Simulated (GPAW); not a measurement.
# Cost against accuracy in the optics of TaN

Settings are changed, step by step, from a base run on TaN.

Main program and level: GPAW 26.7.0; DFT, LDA, plane-wave PAW (GPAW data sets), scalar-relativistic, RPA, optical limit.

**1. The starting structure**

Symmetry: P6_3mc, No. 186, hexagonal system. The conventional cell has a = 3.050 Å, b = 3.050 Å, c = 4.940 Å, α = 90.00°, β = 90.00°, γ = 120.00°. Nearest to Ta lie 4 N at 1.85 to 1.90 Å. N has 4 Ta at 1.85 to 1.90 Å nearest. Farther neighbours and most contacts between anions are not listed.

Structure file:

```
Ta N
1.0
     3.05000    0.00000    0.00000
    -1.52500    2.64138    0.00000
     0.00000    0.00000    4.94000
Ta N
2 2
Direct
  0.66667 0.33333 0.50000
  0.33333 0.66667 0.00000
  0.66667 0.33333 0.88500
  0.33333 0.66667 0.38500
```

**2. Ground state**

The self-consistent density comes first; it also tells whether there is a gap, which decides the occupations and the need for a Drude term.

This step: DFT, LDA, plane-wave PAW (GPAW data sets), scalar-relativistic, ground state (GPAW 26.7.0).

Input file gs.py:

```python
from ase import Atoms
from ase.dft.bandgap import bandgap
from gpaw import GPAW, PW, FermiDirac

atoms = Atoms(['Ta', 'Ta', 'N', 'N'],
              cell=[[3.049999999975, 0.000000000000, 0.000000000000],
                    [-1.524999999988, 2.641377481521, 0.000000000000],
                    [0.000000000000, 0.000000000000, 4.940000000000]],
              scaled_positions=[[0.666666666667, 0.333333333333, 0.500000000000],
                                [0.333333333333, 0.666666666667, 0.000000000000],
                                [0.666666666667, 0.333333333333, 0.885000000000],
                                [0.333333333333, 0.666666666667, 0.385000000000]],
              pbc=[True, True, True])
atoms.calc = GPAW(mode=PW(400), xc='LDA', kpts={'size': (8, 8, 5), 'gamma': True},
                  occupations=FermiDirac(0.05), maxiter=150, txt='gs.txt')
print('energy (eV)', atoms.get_potential_energy())
print('Fermi level (eV)', atoms.calc.get_fermi_level())
print('valence electrons', atoms.calc.get_number_of_electrons())
print('gap (eV)', bandgap(atoms.calc, output=None)[0])
print('direct gap (eV)', bandgap(atoms.calc, direct=True, output=None)[0])
atoms.calc.write('gs.gpw')
```

On the command line:

```
> OMP_NUM_THREADS=1 python gs.py
```

Numbers of over 12 decimals in the logs are rounded to 6 here.

The log of the run:

```text
__  _  _
 | _ |_)|_||  |
 |__||  | ||/\| - 26.7.0

Versions:
  Python: 3.12.14
  ASE:    3.29.0
  Numpy:  2.5.5
  Scipy:  1.18.1
  Libxc:  7.0.0

Input parameters:
  mode=PW(ecut=400.0),
  kpts=MonkhorstPack(size=(8, 8, 5), gamma=True),
  maxiter=150,
  occupations=Occupations(name='fermi-dirac', width=0.05, fixmagmom=False),
  xc=XC(name='LDA')

Diagonalizing LCAO Hamiltonian
Converting LCAO to pw mode

           N

[...]
|          0 |       -52.249 |     2.000 |
|        ... |               |           |
|         11 |         7.136 |     2.000 |
|         12 |         7.445 |     2.000 |
[...]
|         24 |        22.593 |     0.000 |
|         25 |        22.593 |     0.000 |

No gap
No difference between direct/indirect transitions

--- standard output ---
energy (eV) -35.665382
Fermi level (eV) 15.838140
valence electrons 36.0
gap (eV) 0.0
direct gap (eV) 0.0
[key lines of the parts left out:]
Converged in 9 steps
Free energy:     -35.673344
dipole moment: (-0.000012, 0.000003, -15.481770)  # |e|*Ang
```

Wall time 11 s (1 thread of Intel Xeon Platinum 8375C at 2.90GHz (Ice Lake), shared host); peak memory 0.15 GiB.

Numbers from this step:

- energy: -35.67 eV
- Fermi energy: 15.84 eV
- electrons: 36

There are states at the Fermi level within the smearing, so the occupations stay smeared and the carriers get a Drude term.

**3. Bands for the response**

At the fixed density, many empty bands are solved on the mesh of the response, since the spectrum sums over them.

This step: DFT, LDA, plane-wave PAW (GPAW data sets), scalar-relativistic, bands at fixed density (GPAW 26.7.0).

Input file nscf.py:

```python
from ase.dft.bandgap import bandgap
from gpaw import GPAW, FermiDirac

calc = GPAW('gs.gpw').fixed_density(kpts={'size': (12, 12, 12), 'gamma': True}, nbands=46, convergence={'bands': 40},
                                    occupations=FermiDirac(0.05), txt='nscf.txt')
print('gap (eV)', bandgap(calc, output=None)[0])
print('direct gap (eV)', bandgap(calc, direct=True, output=None)[0])
print('top band over the Fermi level (eV)', min(calc.get_eigenvalues(kpt=k)[39] for k in range(len(calc.get_ibz_k_points()))) - calc.get_fermi_level())
calc.write('full.gpw', mode='all')
```

On the command line:

```
> OMP_NUM_THREADS=1 python nscf.py
```

The log of the run:

```text
Diagonalizing LCAO Hamiltonian
Converting LCAO to pw mode
convergence criteria:
- Maximum integral of absolute [eigenst]ate change: 4e-08 eV^2 / valence electron
maximum number of iterations: 150

SCF iterations
|iter     |      energy | eigst |  dens |
|iter:   1||             | +2.67 |       |
|iter:   2||             | +1.63 |       |
|iter:   3||             | +0.69 |       |
[...]
|iter:  10||             | -6.48 |       |
|iter:  11||             | -7.27 |       |
|iter:  12||             | -7.74c|       |
SCF steps: 12
  __  _  _
 | _ |_)|_||  |
 |__||  | ||/\| - 26.7.0

Versions:
  Python: 3.12.14
  ASE:    3.29.0
  Numpy:  2.5.5
  Scipy:  1.18.1
  Libxc:  7.0.0

Input parameters:
  mode=PW(ecut=400.0),
  convergence={'bands': 40},
  gpts=array([15, 15, 24]),
  kpts=MonkhorstPack(size=(12, 12, 12), gamma=True),
  maxiter=150,
  nbands=46,
  occupations=Occupations(name='fermi-dirac', width=0.05, fixmagmom=False),
  parallel={},
  xc=XC(name='LDA')

--- standard output ---
gap (eV) 0.0
direct gap (eV) 0.0
top band over the Fermi level (eV) 24.044879
```

It took 97 s on 1 thread; peak memory 0.29 GiB.

**4. Dielectric function, RPA**

Local fields let the induced charge screen the field inside the cell, which as a rule lowers ε, most along directions where the density is uneven.

This step: DFT, LDA, plane-wave PAW (GPAW data sets), scalar-relativistic, RPA, optical limit (GPAW 26.7.0).

Input file df.py:

```python
from gpaw.response.df import DielectricFunction

df = DielectricFunction('full.gpw', frequencies={'type': 'nonlinear', 'domega0': 0.03, 'omega2': 8},
                        ecut=50,
                        eta=0.15,
                        nbands=40,
                        rate=0.05,
                        txt='df.txt')
for direction in ['x', 'z']:
    df.get_dielectric_function(xc='RPA', direction=direction, filename=f'df_{direction}.csv')
```

On the command line:

```
> OMP_NUM_THREADS=1 python df.py
```

The log of the run:

```text
Using integrator: PointIntegrator
NonLinearFrequencyDescriptor(from 0.000 to 96.040 eV, 537 points)
Nonperiodic BCs:  [False False False]
Using integrator: PointIntegrator
NonLinearFrequencyDescriptor(from 0.000 to 96.040 eV, 537 points)
Nonperiodic BCs:  [False False False]
Using integrator: PointIntegrator

Calculating chi0 body with:
    Ground state adapter containing:
    Number of spins: 1
    Number of kpoints: 1728
    Number of irreducible kpoints: 193
    Number of completely occupied states: 16
    Number of partially occupied states: 20

[...]
Integral kind: spectral function wings

Calculating drude chi0 with:
    Number of frequency points:537
    Plasma frequency decay rate: 0.05 eV

    Ground state adapter containing:
    Number of spins: 1
    Number of kpoints: 1728
    Number of irreducible kpoints: 193
    Number of completely occupied states: 16
    Number of partially occupied states: 20

Symmetries of q_c:
    Direct symmetries (Uq -> q): 6
    Indirect symmetries (TUq -> q): 6
In total 12 allowed symmetries.

193 groups of equivalent kpoints. 88.831019% reduction.

Integral kind: intraband
Plasma frequency:
[[6.82-0.j 0.  -0.j 0.  -0.j]
 [0.  -0.j 6.82-0.j 0.  -0.j]
 [0.  +0.j 0.  -0.j 8.42+0.j]]
```

Wall time 19 s (1 thread); peak memory 0.27 GiB.

The Im ε has structure finer than the step of the table below, so its rows give means over 1 eV, whole bins alone (the curve runs from 0.305 to 24.0 eV). Peaks (eV: height): E ∥ x 1.1: 39.7, 8.0: 8.61; E ∥ z 1.1: 62.6, 8.9: 9.48.

Sum at mesh points, not converged in k. Table of Im ε by photon energy; means over each step:

| photon energy (eV) | E ∥ x | E ∥ z |
| --- | --- | --- |
| 1 | 33.6 | 52.1 |
| 2 | 23.7 | 23.4 |
| 3 | 15.8 | 8.53 |
| 4 | 6.10 | 2.95 |
| 5 | 2.75 | 2.56 |
| 6 | 4.20 | 2.39 |
| 7 | 5.71 | 3.36 |
| 8 | 7.99 | 4.76 |
| 9 | 7.79 | 7.75 |
| 10 | 6.25 | 5.11 |
| 11 | 3.82 | 3.37 |
| 12 | 2.98 | 2.99 |
| 13 | 3.02 | 3.36 |
| 14 | 2.31 | 3.21 |
| 15 | 2.15 | 2.52 |
| 16 | 2.32 | 1.59 |
| 17 | 1.83 | 1.33 |
| 18 | 1.74 | 1.57 |
| 19 | 1.57 | 1.40 |
| 20 | 1.23 | 1.04 |
| 21 | 0.833 | 1.02 |
| 22 | 0.745 | 0.948 |
| 23 | 0.765 | 0.916 |

**5. Local-field cutoff, 20 eV**

The size of the dielectric matrix is changed.

Input file df.py:

```python
from gpaw.response.df import DielectricFunction

df = DielectricFunction('full.gpw', frequencies={'type': 'nonlinear', 'domega0': 0.03, 'omega2': 8},
                        ecut=20,
                        eta=0.15,
                        nbands=40,
                        rate=0.05,
                        txt='df.txt')
for direction in ['z']:
    df.get_dielectric_function(xc='RPA', direction=direction, filename=f'df_{direction}.csv')
```

On the command line:

```
> OMP_NUM_THREADS=1 python df.py
```

The log of the run:

```text
Using integrator: PointIntegrator
NonLinearFrequencyDescriptor(from 0.000 to 96.040 eV, 537 points)
Nonperiodic BCs:  [False False False]
Using integrator: PointIntegrator
NonLinearFrequencyDescriptor(from 0.000 to 96.040 eV, 537 points)
Nonperiodic BCs:  [False False False]
Using integrator: PointIntegrator

Calculating chi0 body with:
    Ground state adapter containing:
    Number of spins: 1
    Number of kpoints: 1728
    Number of irreducible kpoints: 193
    Number of completely occupied states: 16
    Number of partially occupied states: 20

[...]
Integral kind: spectral function wings

Calculating drude chi0 with:
    Number of frequency points:537
    Plasma frequency decay rate: 0.05 eV

    Ground state adapter containing:
    Number of spins: 1
    Number of kpoints: 1728
    Number of irreducible kpoints: 193
    Number of completely occupied states: 16
    Number of partially occupied states: 20

Symmetries of q_c:
    Direct symmetries (Uq -> q): 6
    Indirect symmetries (TUq -> q): 6
In total 12 allowed symmetries.

193 groups of equivalent kpoints. 88.831019% reduction.

Integral kind: intraband
Plasma frequency:
[[6.82-0.j 0.  -0.j 0.  -0.j]
 [0.  -0.j 6.82-0.j 0.  +0.j]
 [0.  -0.j 0.  +0.j 8.42+0.j]]
```

Run time: 18 s. Hardware: 1 thread; peak memory 0.24 GiB.

The local-field cutoff is low, so local fields may not be converged.

The Im ε has structure finer than the step of the table below, so its rows give means over 1 eV, whole bins alone (the curve runs from 0.305 to 24.0 eV). Peaks (eV: height): base run 1.1: 62.6, 8.9: 9.48; local-field cutoff, 20 eV 1.1: 63.7, 8.9: 9.66.

The runs together. Im ε against photon energy; means over each step:

| photon energy (eV) | base run | local-field cutoff, 20 eV |
| --- | --- | --- |
| 1 | 52.1 | 52.7 |
| 2 | 23.4 | 23.6 |
| 3 | 8.53 | 8.36 |
| 4 | 2.95 | 2.87 |
| 5 | 2.56 | 2.52 |
| 6 | 2.39 | 2.33 |
| 7 | 3.36 | 3.38 |
| 8 | 4.76 | 5.04 |
| 9 | 7.75 | 7.98 |
| 10 | 5.11 | 5.24 |
| 11 | 3.37 | 3.56 |
| 12 | 2.99 | 3.24 |
| 13 | 3.36 | 3.68 |
| 14 | 3.21 | 3.56 |
| 15 | 2.52 | 2.67 |
| 16 | 1.59 | 1.66 |
| 17 | 1.33 | 1.51 |
| 18 | 1.57 | 1.81 |
| 19 | 1.40 | 1.54 |
| 20 | 1.04 | 1.13 |
| 21 | 1.02 | 1.07 |
| 22 | 0.948 | 1.03 |
| 23 | 0.916 | 0.980 |

**6. Broadening, 0.02 eV**

Only the lines' width or shape changes, not the transitions.

Input file df.py:

```python
from gpaw.response.df import DielectricFunction

df = DielectricFunction('full.gpw', frequencies={'type': 'nonlinear', 'domega0': 0.03, 'omega2': 8},
                        ecut=50,
                        eta=0.02,
                        nbands=40,
                        rate=0.05,
                        txt='df.txt')
for direction in ['x']:
    df.get_dielectric_function(xc='RPA', direction=direction, filename=f'df_{direction}.csv')
```

On the command line:

```
> OMP_NUM_THREADS=1 python df.py
```

The log of the run:

```text
Using integrator: PointIntegrator
NonLinearFrequencyDescriptor(from 0.000 to 96.040 eV, 537 points)
Nonperiodic BCs:  [False False False]
Using integrator: PointIntegrator
NonLinearFrequencyDescriptor(from 0.000 to 96.040 eV, 537 points)
Nonperiodic BCs:  [False False False]
Using integrator: PointIntegrator

Calculating chi0 body with:
    Ground state adapter containing:
    Number of spins: 1
    Number of kpoints: 1728
    Number of irreducible kpoints: 193
    Number of completely occupied states: 16
    Number of partially occupied states: 20

[...]
Integral kind: spectral function wings

Calculating drude chi0 with:
    Number of frequency points:537
    Plasma frequency decay rate: 0.05 eV

    Ground state adapter containing:
    Number of spins: 1
    Number of kpoints: 1728
    Number of irreducible kpoints: 193
    Number of completely occupied states: 16
    Number of partially occupied states: 20

Symmetries of q_c:
    Direct symmetries (Uq -> q): 6
    Indirect symmetries (TUq -> q): 6
In total 12 allowed symmetries.

193 groups of equivalent kpoints. 88.831019% reduction.

Integral kind: intraband
Plasma frequency:
[[6.82-0.j 0.  -0.j 0.  -0.j]
 [0.  -0.j 6.82-0.j 0.  +0.j]
 [0.  -0.j 0.  +0.j 8.42+0.j]]
```

Elapsed: 19 s, on 1 thread; peak memory 0.27 GiB.

The Im ε has structure finer than the step of the table below, so its rows give means over 0.5 eV, whole bins alone (the curve runs from 0.305 to 24.0 eV). Peaks (eV: height): base run 1.08: 39.7, 8.03: 8.61; broadening, 0.02 eV 0.78: 50.6, 1.04: 88.2, 1.28: 49.4, 1.42: 37.8, 1.77: 36.6, 2.51: 33.6.

The runs together. Table of Im ε by photon energy; means over each step:

```csv
photon energy (eV),base run,"broadening, 0.02 eV"
1.0,34.8,42.2
1.5,27.4,28.3
2.0,23.1,24.3
2.5,23.5,27.5
3.0,14.4,13.1
3.5,11.0,12.1
4.0,5.46,4.18
4.5,2.74,1.80
5.0,2.47,1.68
5.5,3.66,3.68
6.0,4.24,4.18
6.5,5.05,5.12
7.0,5.73,5.71
7.5,6.45,6.31
8.0,8.29,8.93
8.5,8.39,8.70
9.0,7.98,8.49
9.5,6.59,6.47
10.0,6.36,6.68
10.5,5.41,5.63
11.0,3.68,3.42
11.5,2.94,2.70
12.0,2.96,2.86
12.5,3.14,3.20
13.0,3.07,3.19
13.5,2.69,2.70
14.0,2.22,2.07
14.5,2.18,2.18
15.0,2.12,2.05
15.5,2.29,2.31
16.0,2.35,2.41
16.5,2.02,2.05
17.0,1.77,1.67
17.5,1.88,1.94
18.0,1.73,1.73
18.5,1.67,1.68
19.0,1.58,1.61
19.5,1.42,1.42
20.0,1.24,1.25
20.5,1.01,0.992
21.0,0.815,0.757
21.5,0.727,0.662
22.0,0.748,0.729
22.5,0.779,0.776
23.0,0.767,0.759
23.5,0.730,0.694
```

**7. Tetrahedron sum**

Tetrahedron integration interpolates energies linearly between mesh points.

Changes to df.py since step 6:

```diff
@@ -4,4 +4,5 @@
                         ecut=50,
-                        eta=0.02,
+                        eta=0.15,
                         nbands=40,
+                        integrationmode='tetrahedron integration',
                         rate=0.05,
```

On the command line:

```
> OMP_NUM_THREADS=1 python df.py
```

The log of the run:

```text
Using integrator: TetrahedronIntegrator
NonLinearFrequencyDescriptor(from 0.000 to 96.040 eV, 537 points)
Nonperiodic BCs:  [False False False]
Using integrator: TetrahedronIntegrator
NonLinearFrequencyDescriptor(from 0.000 to 96.040 eV, 537 points)
Nonperiodic BCs:  [False False False]
Using integrator: TetrahedronIntegrator

Calculating chi0 body with:
    Ground state adapter containing:
    Number of spins: 1
    Number of kpoints: 1728
    Number of irreducible kpoints: 193
    Number of completely occupied states: 16
    Number of partially occupied states: 20

[...]
In total 12 allowed symmetries.

193 groups of equivalent kpoints. 88.831019% reduction.

Calculating drude chi0 with:
    Number of frequency points:537
    Plasma frequency decay rate: 0.05 eV

    Ground state adapter containing:
    Number of spins: 1
    Number of kpoints: 1728
    Number of irreducible kpoints: 193
    Number of completely occupied states: 16
    Number of partially occupied states: 20

Symmetries of q_c:
    Direct symmetries (Uq -> q): 6
    Indirect symmetries (TUq -> q): 6
In total 12 allowed symmetries.

193 groups of equivalent kpoints. 88.831019% reduction.

Plasma frequency:
[[6.26-0.j 0.  +0.j 0.  -0.j]
 [0.  +0.j 6.26+0.j 0.  -0.j]
 [0.  +0.j 0.  +0.j 8.75+0.j]]
```

Elapsed: 33 s, on 1 thread; peak memory 0.27 GiB.

The tetrahedron sum gives smoother curves; where it departs from the point sum, at least one of the two isn't converged on this mesh.

The Im ε has structure finer than the step of the table below, so its rows give means over 0.5 eV, whole bins alone (the curve runs from 0.305 to 24.0 eV). Peaks (eV: height): base run 1.08: 39.7, 8.03: 8.61; tetrahedron sum 8.39: 9.13.

The runs together. Im ε against photon energy; means over each step:

```csv
photon energy (eV),base run,tetrahedron sum
1.0,34.8,97.8
1.5,27.4,42.4
2.0,23.1,26.2
2.5,23.5,23.8
3.0,14.4,17.5
3.5,11.0,11.2
4.0,5.46,6.09
4.5,2.74,3.04
5.0,2.47,2.46
5.5,3.66,3.41
6.0,4.24,4.47
6.5,5.05,5.20
7.0,5.73,6.00
7.5,6.45,6.75
8.0,8.29,8.55
8.5,8.39,8.91
9.0,7.98,8.06
9.5,6.59,7.04
10.0,6.36,6.38
10.5,5.41,5.40
11.0,3.68,3.66
11.5,2.94,2.85
12.0,2.96,2.91
12.5,3.14,3.25
13.0,3.07,3.15
13.5,2.69,2.81
14.0,2.22,2.30
14.5,2.18,2.18
15.0,2.12,2.09
15.5,2.29,2.20
16.0,2.35,2.36
16.5,2.02,2.12
17.0,1.77,1.84
17.5,1.88,1.93
18.0,1.73,1.70
18.5,1.67,1.67
19.0,1.58,1.63
19.5,1.42,1.45
20.0,1.24,1.26
20.5,1.01,0.987
21.0,0.815,0.796
21.5,0.727,0.719
22.0,0.748,0.729
22.5,0.779,0.790
23.0,0.767,0.790
23.5,0.730,0.753
```

**8. Fewer bands**

How many empty bands does the window need?

Changes to df.py since step 7:

```diff
@@ -5,4 +5,3 @@
                         eta=0.15,
-                        nbands=40,
-                        integrationmode='tetrahedron integration',
+                        nbands=25,
                         rate=0.05,
```

On the command line:

```
> OMP_NUM_THREADS=1 python df.py
```

The log of the run:

```text
Using integrator: PointIntegrator
NonLinearFrequencyDescriptor(from 0.000 to 76.487 eV, 515 points)
Nonperiodic BCs:  [False False False]
Using integrator: PointIntegrator
NonLinearFrequencyDescriptor(from 0.000 to 76.487 eV, 515 points)
Nonperiodic BCs:  [False False False]
Using integrator: PointIntegrator

Calculating chi0 body with:
    Ground state adapter containing:
    Number of spins: 1
    Number of kpoints: 1728
    Number of irreducible kpoints: 193
    Number of completely occupied states: 16
    Number of partially occupied states: 20

[...]
Integral kind: spectral function wings

Calculating drude chi0 with:
    Number of frequency points:515
    Plasma frequency decay rate: 0.05 eV

    Ground state adapter containing:
    Number of spins: 1
    Number of kpoints: 1728
    Number of irreducible kpoints: 193
    Number of completely occupied states: 16
    Number of partially occupied states: 20

Symmetries of q_c:
    Direct symmetries (Uq -> q): 6
    Indirect symmetries (TUq -> q): 6
In total 12 allowed symmetries.

193 groups of equivalent kpoints. 88.831019% reduction.

Integral kind: intraband
Plasma frequency:
[[6.82-0.j 0.  -0.j 0.  -0.j]
 [0.  -0.j 6.82-0.j 0.  +0.j]
 [0.  -0.j 0.  +0.j 8.42+0.j]]
```

Run time: 13 s. Hardware: 1 thread; peak memory 0.26 GiB.

The runs together. Table of Im ε by photon energy; read off at these points:

```csv
photon energy (eV),base run,fewer bands
0.50,48.5,48.5
1.00,37.4,37.4
1.08,39.6,39.6
1.50,26.1,26.1
2.00,21.9,21.8
2.50,24.6,24.5
3.00,13.7,13.7
3.50,11.5,11.5
4.00,5.20,5.28
4.50,2.60,2.62
5.00,2.23,2.22
5.50,3.65,3.63
6.00,4.35,4.31
6.50,5.07,4.95
7.00,5.90,5.45
7.50,6.45,5.85
8.00,8.57,7.64
8.50,8.38,7.45
9.00,8.03,7.17
9.50,6.44,5.80
10.00,6.36,5.84
10.50,5.50,5.26
11.00,3.65,3.41
11.50,2.86,2.38
12.00,2.93,2.30
12.50,3.16,-
13.00,3.08,-
13.50,2.71,-
14.00,2.15,-
14.50,2.21,-
15.00,2.10,-
15.50,2.26,-
16.00,2.30,-
16.50,2.01,-
17.00,1.72,-
17.50,1.91,-
18.00,1.74,-
18.50,1.68,-
19.00,1.58,-
19.50,1.43,-
20.00,1.25,-
20.50,1.02,-
21.00,0.804,-
21.50,0.717,-
22.00,0.756,-
22.50,0.787,-
23.00,0.764,-
23.50,0.716,-
24.00,0.795,-
```

The most distinct maxima of the Im ε (base run) lie at 1.08 and 8.03 eV, the highest at 1.08 eV. 

**9. What came out**

In words: The carriers' damping of 0.05 eV is typed, not computed; it shapes the response at the lowest energies. Spin-orbit coupling is left out although heavy atoms are present. The curves end at 24 eV, about where the summed bands run out. In this version of GPAW the matrix elements of the optical limit are incomplete, which can lower ε − 1 by up to a tenth where first-row anions or d states rule, and shift it by more in d metals. GPAW's carrier term has the form −ωp²/(ω + i·rate)², which damps like twice the rate and fails at low energy, so the curves leave the lowest energies out. In the base run the sum runs over mesh points 0.20 Å⁻¹ apart with no interpolation, so peaks are partly noise of the mesh, and the Drude plasma energy, a sum over the Fermi surface, isn't converged.

[Machine, clock and banner lines and Python warnings are left out of the logs.]

[Logs are printed without paths, hosts, clocks, repeated set-up lines and the standing remarks that a program may print on its own settings, such as how far it seeks lower states.]

[Hosts, paths, dates, database ids (printed as entryN), source tags and the programs' standing remarks are cut or masked in the printed files.]
